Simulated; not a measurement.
# Li2CuO2: parallel and opposed starts, part 2 of 2

Wanted: the moments of Li2CuO2 and the energy of each order that was tried.

Plane-wave spin-polarised DFT; first run at PBEsol with U = 7.8 eV on Cu d; each input names its own settings.

So far, largest site moment (μB): step 2 (start 1: ferro +) 0.585; step 3 (order 2, typed as antiferro q=(0,1/2,1/2) +−) 0.590; step 4 (start 3: antiferro q=(1/2,1/2,0) +−) 0.581.

## (5) Start 4: antiferro q=(0,0,1/2) +−

Level of this step: PBEsol with U = 7.8 eV on Cu d; plane-wave spin-polarised DFT, collinear, default PAW files, self-consistent single point.

The shells start from the occupation matrices of the lowest run so far, in the hope that the orders share one orbital state.

This order needs a doubled cell of 10 atoms.

This run holds the same structure in another cell (a 7.108 → 3.554 Å, b 6.503 → 3.554 Å, c 5.295 → 10.589 Å, α 103.2 → 102.1°, γ 23.8 → 47.6°).

input.yaml reads:

```yaml
crystal:
  lattice:
    - [3.251525, -1.434435, 0.0]
    - [3.251525, 1.434435, 0.0]
    - [-2.421142, 0.0, 10.308908]
  atoms:
    - { symbol: Li, position: [0.172008, 0.172008, 0.323308] }
    - { symbol: Li, position: [0.172008, 0.172008, 0.823308] }
    - { symbol: Li, position: [0.827992, 0.827992, 0.176692] }
    - { symbol: Li, position: [0.827992, 0.827992, 0.676692] }
    - { symbol: Cu, position: [0.5, 0.5, 0.0], spin: 1.0 }
    - { symbol: Cu, position: [0.5, 0.5, 0.5], spin: -1.0 }
    - { symbol: O, position: [0.105455, 0.105455, 0.128415] }
    - { symbol: O, position: [0.105455, 0.105455, 0.628415] }
    - { symbol: O, position: [0.894545, 0.894545, 0.371585] }
    - { symbol: O, position: [0.894545, 0.894545, 0.871585] }
magnetization:
  spin_polarized: true
kpoints:
  mp_grid: { grid: [12, 12, 3] }
hamiltonian:
  xc: pbesol
  hubbard:
    occupation_matrices:
      a2_more:
        matrix:
          - [0.9966, 0.0018, 0.0, 0.0037, 0.0]
          - [0.0018, 0.9957, 0.0, -0.0048, 0.0]
          - [0.0, 0.0, 0.995, 0.0, 0.001]
          - [0.0037, -0.0048, 0.0, 0.9883, 0.0]
          - [0.0, 0.0, 0.001, 0.0, 0.9976]
      a2_less:
        matrix:
          - [0.9964, 0.0021, 0.0, 0.0043, 0.0]
          - [0.0021, 0.9952, 0.0, -0.0056, 0.0]
          - [0.0, 0.0, 0.5065, 0.0, 0.1402]
          - [0.0043, -0.0056, 0.0, 0.9867, 0.0]
          - [0.0, 0.0, 0.1402, 0.0, 0.958]
    sites:
      - { site: 4, l: d, u_eff: 7.8, starting_ns: [{ spin: up, occupation_matrix: a2_more }, { spin: down, occupation_matrix: a2_less }] }
      - { site: 5, l: d, u_eff: 7.8, starting_ns: [{ spin: up, occupation_matrix: a2_less }, { spin: down, occupation_matrix: a2_more }] }
    projectors: ortho-atomic
scf:
  occupations: { method: fermi_dirac, width: 0.05 }
  lower_state_search: "off"
checkpoint:
  write: ground.run
  compress: false
  write_wavefunctions: false
  write_every: 100000
```

The run is started by

```console
> dft run input.yaml --threads 4 --pin off --max-ram 8192MiB --backend cpu --events-out ev --progress --plain --runs-dir out
```

Numbers of over 12 decimals in the logs are rounded to 6 here.

Output:

```text
[...]
Crystal: 10 atoms, lattice volume = 96.164 Å³
Basis set: ecut = 420 eV, 1851 PW (Γ)
Bands: 48, of which v1, the nominal top of the filled ones, is band 37 counted from 1 (36 counted from 0)
Symmetry: 4 space group operations
[...]
k-points: 121 of 432
[...]
Starting moments: Σ|m| = 2 μB on 2 of 10 sites
[...]
Free energy (F): -16233.888686 eV
[...]
Internal energy: -16233.888685 eV  (E = F + TS)
E sigma→0 (E₀):  -16233.888686 eV
Entropy (-TS):   -0.000001 eV (-0.000 meV/atom)
Fermi energy:    6.950558 eV
[...]
--- Specified on-site occupations, and those of the state reported ---
  electrons in the specified blocks: 18.8320 specified, 18.8436 found
[...]
Occupation matrices written to <dir>
[key lines of the parts left out:]
SCF converged after 14 iterations
Magnetization: 0.0000 μB (37.0000 up, 37.0000 down)
```

The job ended after 13 s (4 threads of Arm Neoverse V1, shared host; peak memory 1 GiB; 49 s of CPU time).

The run ends antiferromagnetic, with moments up to 0.579 μB, 1.25 meV an atom below the first run in free energy.

## (6) Order 5, typed as antiferro q=(0,1/2,0) +−

To compare like with like, the orbital state of the lowest run so far is carried over.

This order needs a doubled cell of 10 atoms.

This run holds the same structure in another cell (b 3.554 → 7.108 Å, c 10.589 → 5.295 Å).

input.yaml reads:

```yaml
crystal:
  lattice:
    - [3.251525, -1.434435, 0.0]
    - [6.50305, 2.86887, 0.0]
    - [-1.210571, 0.0, 5.154454]
  atoms:
    - { symbol: Li, position: [0.172008, 0.086004, 0.646616] }
    - { symbol: Li, position: [0.172008, 0.586004, 0.646616] }
    - { symbol: Li, position: [0.827992, 0.413996, 0.353384] }
    - { symbol: Li, position: [0.827992, 0.913996, 0.353384] }
    - { symbol: Cu, position: [0.5, 0.25, 0.0], spin: 1.0 }
    - { symbol: Cu, position: [0.5, 0.75, 0.0], spin: -1.0 }
    - { symbol: O, position: [0.105455, 0.0527275, 0.25683] }
    - { symbol: O, position: [0.105455, 0.5527275, 0.25683] }
    - { symbol: O, position: [0.894545, 0.4472725, 0.74317] }
    - { symbol: O, position: [0.894545, 0.9472725, 0.74317] }
magnetization:
  spin_polarized: true
kpoints:
  mp_grid: { grid: [12, 6, 6] }
hamiltonian:
  xc: pbesol
  hubbard:
    occupation_matrices:
      a2_more:
        matrix:
          - [0.9966, 0.0018, 0.0, 0.0037, 0.0]
          - [0.0018, 0.9956, 0.0, -0.0048, 0.0]
          - [0.0, 0.0, 0.995, 0.0, 0.0011]
          - [0.0037, -0.0048, 0.0, 0.9881, 0.0]
          - [0.0, 0.0, 0.0011, 0.0, 0.9976]
      a2_less:
        matrix:
          - [0.9964, 0.0021, 0.0, 0.0042, 0.0]
          - [0.0021, 0.9953, 0.0, -0.0055, 0.0]
          - [0.0, 0.0, 0.5071, 0.0, 0.1403]
          - [0.0042, -0.0055, 0.0, 0.9868, 0.0]
          - [0.0, 0.0, 0.1403, 0.0, 0.9579]
    sites:
      - { site: 4, l: d, u_eff: 7.8, starting_ns: [{ spin: up, occupation_matrix: a2_more }, { spin: down, occupation_matrix: a2_less }] }
      - { site: 5, l: d, u_eff: 7.8, starting_ns: [{ spin: up, occupation_matrix: a2_less }, { spin: down, occupation_matrix: a2_more }] }
    projectors: ortho-atomic
scf:
  occupations: { method: fermi_dirac, width: 0.05 }
  lower_state_search: "off"
checkpoint:
  write: ground.run
  compress: false
  write_wavefunctions: false
  write_every: 100000
```

Output:

```text
[...]
Crystal: 10 atoms, lattice volume = 96.164 Å³
Basis set: ecut = 420 eV, 1869 PW (Γ)
Bands: 48, of which v1, the nominal top of the filled ones, is band 37 counted from 1 (36 counted from 0)
Symmetry: 2 space group operations
[...]
k-points: 220 of 432
[...]
Starting moments: Σ|m| = 2 μB on 2 of 10 sites
[...]
Free energy (F): -16233.851695 eV
[...]
Internal energy: -16233.851694 eV  (E = F + TS)
E sigma→0 (E₀):  -16233.851695 eV
Entropy (-TS):   -0.000001 eV (-0.000 meV/atom)
Fermi energy:    6.802674 eV
[...]
--- Specified on-site occupations, and those of the state reported ---
  electrons in the specified blocks: 18.8328 specified, 18.8250 found
[...]
Occupation matrices written to <dir>
[key lines of the parts left out:]
SCF converged after 14 iterations
Magnetization: 0.0000 μB (37.0000 up, 37.0000 down)
```

It took 22 s on 4 threads; peak memory 1.6 GiB; 86 s of CPU time.

The run ends antiferromagnetic, with moments up to 0.592 μB, 2.45 meV an atom above the first run in free energy.

## (7) Run 6 (antiferro q=(1/2,1/2,0) +−)

An open shell under U can end in several orbital states, so this order is run again from the occupation matrices of the lowest run so far.

input.yaml, the sections that differ from step 6:

```yaml
crystal:
  lattice:
    - [6.50305, -2.86887, 0.0]
    - [6.50305, 0.0, 0.0]
    - [-1.210571, 0.0, 5.154454]
  atoms:
    - { symbol: Li, position: [0.0, 0.172008, 0.646616] }
    - { symbol: Li, position: [0.5, 0.172008, 0.646616] }
    - { symbol: Li, position: [0.0, 0.827992, 0.353384] }
    - { symbol: Li, position: [0.5, 0.827992, 0.353384] }
    - { symbol: Cu, position: [0.0, 0.5, 0.0], spin: 1.0 }
    - { symbol: Cu, position: [0.5, 0.5, 0.0], spin: -1.0 }
    - { symbol: O, position: [0.0, 0.105455, 0.25683] }
    - { symbol: O, position: [0.5, 0.105455, 0.25683] }
    - { symbol: O, position: [0.0, 0.894545, 0.74317] }
    - { symbol: O, position: [0.5, 0.894545, 0.74317] }
kpoints:
  mp_grid: { grid: [6, 12, 6] }
# magnetization, hamiltonian, scf, checkpoint: as in step 6
```

Output:

```text
[...]
Crystal: 10 atoms, lattice volume = 96.164 Å³
Basis set: ecut = 420 eV, 1865 PW (Γ)
Bands: 48, of which v1, the nominal top of the filled ones, is band 37 counted from 1 (36 counted from 0)
Symmetry: 4 space group operations
[...]
k-points: 134 of 432
[...]
Starting moments: Σ|m| = 2 μB on 2 of 10 sites
[...]
Free energy (F): -16233.887442 eV
[...]
Internal energy: -16233.887440 eV  (E = F + TS)
E sigma→0 (E₀):  -16233.887441 eV
Entropy (-TS):   -0.000001 eV (-0.000 meV/atom)
Fermi energy:    6.924540 eV
[...]
--- Specified on-site occupations, and those of the state reported ---
  electrons in the specified blocks: 18.8328 specified, 18.8426 found
[...]
Occupation matrices written to <dir>
[key lines of the parts left out:]
SCF converged after 14 iterations
Magnetization: 0.0000 μB (37.0000 up, 37.0000 down)
```

Elapsed: 11 s, on 4 threads; peak memory 1.1 GiB.

The run ends antiferromagnetic, with moments up to 0.581 μB, 1.12 meV an atom below the first run in free energy.

It ends on the same state as the earlier run of this order.

## (8) Start 7: ferro +

An open shell under U can end in several orbital states, so this order is run again from the occupation matrices of the lowest run so far.

input.yaml reads:

```yaml
crystal:
  lattice:
    - [3.251525, -1.434435, 0.0]
    - [3.251525, 1.434435, 0.0]
    - [-1.210571, 0.0, 5.154454]
  atoms:
    - { symbol: Li, position: [0.172008, 0.172008, 0.646616] }
    - { symbol: Li, position: [0.827992, 0.827992, 0.353384] }
    - { symbol: Cu, position: [0.5, 0.5, 0.0], spin: 1.0 }
    - { symbol: O, position: [0.105455, 0.105455, 0.25683] }
    - { symbol: O, position: [0.894545, 0.894545, 0.74317] }
magnetization:
  spin_polarized: true
kpoints:
  mp_grid: { grid: [12, 12, 6] }
hamiltonian:
  xc: pbesol
  hubbard:
    occupation_matrices:
      a2_more:
        matrix:
          - [0.9966, 0.0018, 0.0, 0.0037, 0.0]
          - [0.0018, 0.9956, 0.0, -0.0048, 0.0]
          - [0.0, 0.0, 0.995, 0.0, 0.0011]
          - [0.0037, -0.0048, 0.0, 0.9881, 0.0]
          - [0.0, 0.0, 0.0011, 0.0, 0.9976]
      a2_less:
        matrix:
          - [0.9964, 0.0021, 0.0, 0.0042, 0.0]
          - [0.0021, 0.9953, 0.0, -0.0055, 0.0]
          - [0.0, 0.0, 0.5071, 0.0, 0.1403]
          - [0.0042, -0.0055, 0.0, 0.9868, 0.0]
          - [0.0, 0.0, 0.1403, 0.0, 0.9579]
    sites:
      - { site: 2, l: d, u_eff: 7.8, starting_ns: [{ spin: up, occupation_matrix: a2_more }, { spin: down, occupation_matrix: a2_less }] }
    projectors: ortho-atomic
scf:
  occupations: { method: fermi_dirac, width: 0.05 }
  lower_state_search: "off"
checkpoint:
  write: ground.run
  compress: false
  write_wavefunctions: false
  write_every: 100000
```

Output:

```text
[...]
Crystal: 5 atoms, lattice volume = 48.082 Å³
Basis set: ecut = 420 eV, 931 PW (Γ)
Bands: 24, of which v1, the nominal top of the filled ones, is band 19 counted from 1 (18 counted from 0)
Symmetry: 4 space group operations
[...]
k-points: 242 of 864
[...]
Starting moments: Σ|m| = 1 μB on 1 of 5 sites
[...]
Free energy (F): -8116.938096 eV
[...]
Internal energy: -8116.938092 eV  (E = F + TS)
E sigma→0 (E₀):  -8116.938094 eV
Entropy (-TS):   -0.000004 eV (-0.001 meV/atom)
Fermi energy:    6.869910 eV
[...]
--- Specified on-site occupations, and those of the state reported ---
  electrons in the specified blocks: 9.4164 specified, 9.4180 found
[...]
Occupation matrices written to <dir>
[key lines of the parts left out:]
SCF converged after 15 iterations
Magnetization: 1.0000 μB (19.0000 up, 18.0000 down)
```

It took 12 s on 4 threads; peak memory 0.72 GiB; 45 s of CPU time.

The run ends ferromagnetic, with moments up to 0.585 μB.

It ends on the same state as the earlier run of this order.

## (9) Run 8 (antiferro q=(0,1/2,1/2) +−)

An open shell under U can end in several orbital states, so this order is run again from the occupation matrices of the lowest run so far.

input.yaml reads:

```yaml
crystal:
  lattice:
    - [3.251525, -1.434435, 0.0]
    - [6.50305, 2.86887, 0.0]
    - [2.040954, 1.434435, 5.154454]
  atoms:
    - { symbol: Li, position: [0.172008, 0.762696, 0.646616] }
    - { symbol: Li, position: [0.172008, 0.262696, 0.646616] }
    - { symbol: Li, position: [0.827992, 0.237304, 0.353384] }
    - { symbol: Li, position: [0.827992, 0.737304, 0.353384] }
    - { symbol: Cu, position: [0.5, 0.25, 0.0], spin: 1.0 }
    - { symbol: Cu, position: [0.5, 0.75, 0.0], spin: -1.0 }
    - { symbol: O, position: [0.105455, 0.9243125, 0.25683] }
    - { symbol: O, position: [0.105455, 0.4243125, 0.25683] }
    - { symbol: O, position: [0.894545, 0.0756875, 0.74317] }
    - { symbol: O, position: [0.894545, 0.5756875, 0.74317] }
magnetization:
  spin_polarized: true
kpoints:
  mp_grid: { grid: [11, 6, 6] }
hamiltonian:
  xc: pbesol
  hubbard:
    occupation_matrices:
      a2_more:
        matrix:
          - [0.9966, 0.0018, 0.0, 0.0037, 0.0]
          - [0.0018, 0.9956, 0.0, -0.0048, 0.0]
          - [0.0, 0.0, 0.995, 0.0, 0.0011]
          - [0.0037, -0.0048, 0.0, 0.9881, 0.0]
          - [0.0, 0.0, 0.0011, 0.0, 0.9976]
      a2_less:
        matrix:
          - [0.9964, 0.0021, 0.0, 0.0042, 0.0]
          - [0.0021, 0.9953, 0.0, -0.0055, 0.0]
          - [0.0, 0.0, 0.5071, 0.0, 0.1403]
          - [0.0042, -0.0055, 0.0, 0.9868, 0.0]
          - [0.0, 0.0, 0.1403, 0.0, 0.9579]
    sites:
      - { site: 4, l: d, u_eff: 7.8, starting_ns: [{ spin: up, occupation_matrix: a2_more }, { spin: down, occupation_matrix: a2_less }] }
      - { site: 5, l: d, u_eff: 7.8, starting_ns: [{ spin: up, occupation_matrix: a2_less }, { spin: down, occupation_matrix: a2_more }] }
    projectors: ortho-atomic
scf:
  occupations: { method: fermi_dirac, width: 0.05 }
  lower_state_search: "off"
checkpoint:
  write: ground.run
  compress: false
  write_wavefunctions: false
  write_every: 100000
```

Output:

```text
[...]
Crystal: 10 atoms, lattice volume = 96.164 Å³
Basis set: ecut = 420 eV, 1873 PW (Γ)
Bands: 48, of which v1, the nominal top of the filled ones, is band 37 counted from 1 (36 counted from 0)
Symmetry: 2 space group operations
[...]
k-points: 200 of 396
[...]
Starting moments: Σ|m| = 2 μB on 2 of 10 sites
[...]
Free energy (F): -16233.854832 eV
[...]
Internal energy: -16233.854831 eV  (E = F + TS)
E sigma→0 (E₀):  -16233.854832 eV
Entropy (-TS):   -0.000001 eV (-0.000 meV/atom)
Fermi energy:    6.822700 eV
[...]
--- Specified on-site occupations, and those of the state reported ---
  electrons in the specified blocks: 18.8328 specified, 18.8268 found
[...]
Occupation matrices written to <dir>
[key lines of the parts left out:]
SCF converged after 14 iterations
Magnetization: 0.0000 μB (37.0000 up, 37.0000 down)
```

Elapsed: 21 s, on 4 threads; peak memory 1.5 GiB; 81 s of CPU time.

The run ends antiferromagnetic, with moments up to 0.590 μB, 2.14 meV an atom above the first run in free energy.

It ends on the same state as the earlier run of this order.

## (10) The states side by side

Lowest of the starts tried; no proof of the ground state. Ranking, by row:

```
               typed order        final state  order kept  energy over the lowest (meV an atom)  energy (meV a magnetic atom)  largest moment (μB)  net moment (μB a cell)  atoms
  antiferro q=(0,0,1/2) +-  antiferromagnetic         yes                                     0                             0                0.579                       0     10
antiferro q=(1/2,1/2,0) +-  antiferromagnetic         yes                                 0.124                         0.622                0.581                       0     10
                   ferro +      ferromagnetic         yes                                 1.249                         6.247                0.585                       1      5
antiferro q=(0,1/2,1/2) +-  antiferromagnetic         yes                                 3.385                         16.93                 0.59                       0     10
  antiferro q=(0,1/2,0) +-  antiferromagnetic         yes                                 3.699                          18.5                0.592                       0     10
```

## (11) Against a Heisenberg model

Couplings from a run on the lowest state (constrained moments), the nearest shells, then any above a tenth of the largest J:

```csv
pair,distance (Å),mean J (meV),range within the shell (meV)
Cu–Cu,2.87,3.98,0
Cu–Cu,3.55,-0.0557,0
Cu–Cu,5.29,-0.296,0
Cu–Cu,5.39,-0.0123,0
Cu–Cu,5.73,-0.0795,0
Cu–Cu,5.74,-3.31,0
Cu–Cu,6.02,0.00874,0
Cu–Cu,6.50,8.0e-5,0
Cu–Cu,7.02,-0.498,0
```

With E = −Σ J e·e over ordered pairs, summed pair by pair out to 11.48 Å, the orders cost (meV a magnetic atom):

```
               typed order  self-consistent  from the couplings
  antiferro q=(0,0,1/2) +-              0.0                 0.0
antiferro q=(1/2,1/2,0) +-              0.6                 0.6
                   ferro +              6.2                 5.9
antiferro q=(0,1/2,1/2) +-             16.9                17.2
  antiferro q=(0,1/2,0) +-             18.5                18.5
```

## (12) Results

| Quantity | Value |
| --- | --- |
| lowest state found | antiferromagnetic (typed antiferro q=(0,0,1/2) +−) |
| largest site moment in that state | 0.579 μB |
| net moment a cell in that state | 0 μB |
| next state | antiferromagnetic, 0.622 meV a magnetic atom higher |

**Reading.** Of the runs that finished, the antiferromagnetic state from the start «antiferro q=(0,0,1/2) +−» lies lowest, with moments up to 0.579 μB, 0.62 meV a magnetic atom below the next, another antiferromagnetic state. The two lowest states lie so close that the mesh, the functional or spin–orbit coupling could swap them. The moments on Cu change by no more than 3 % between the orders, so they keep their size. A coupling run on the lowest state with moments reads a negative rotation (-11 meV a cell at q = (0.36, -0.43, 0.00) of its cell, a point of a coarse mesh), so another order, collinear or not, may lie lower; for orders in the ranking the self-consistent energies outweigh this reading. The couplings rank the orders as the self-consistent runs do; the largest miss is 0.377 meV, on an order at 6.25 meV.

Caveats: The k meshes of the cells are not all equivalent, which blurs small differences. Only 5 distinct end states were reached, which is no proof of the ground state: further patterns and wavevectors are not in the ranking. The cell is a computed entry of a database, at its computed volume; whether it is the phase that this substance takes at low temperature was not checked, so the results belong to this structure alone. The program's own search for lower states was off in the run that this rests on.

[Logs and program files are shortened in this print: banners, set-up blocks, solver, clock and traceback lines can be left out without a mark of their own.]

[Logs are printed without paths, hosts, clocks, repeated set-up lines and the standing remarks that a program may print on its own settings, such as how far it seeks lower states.]

[Hosts, paths, dates, database ids (printed as entryN), source tags and the programs' standing remarks are cut or masked in the printed files.]

[Where a cell is said to come from a database of computed structures, the database is the Materials Project.]
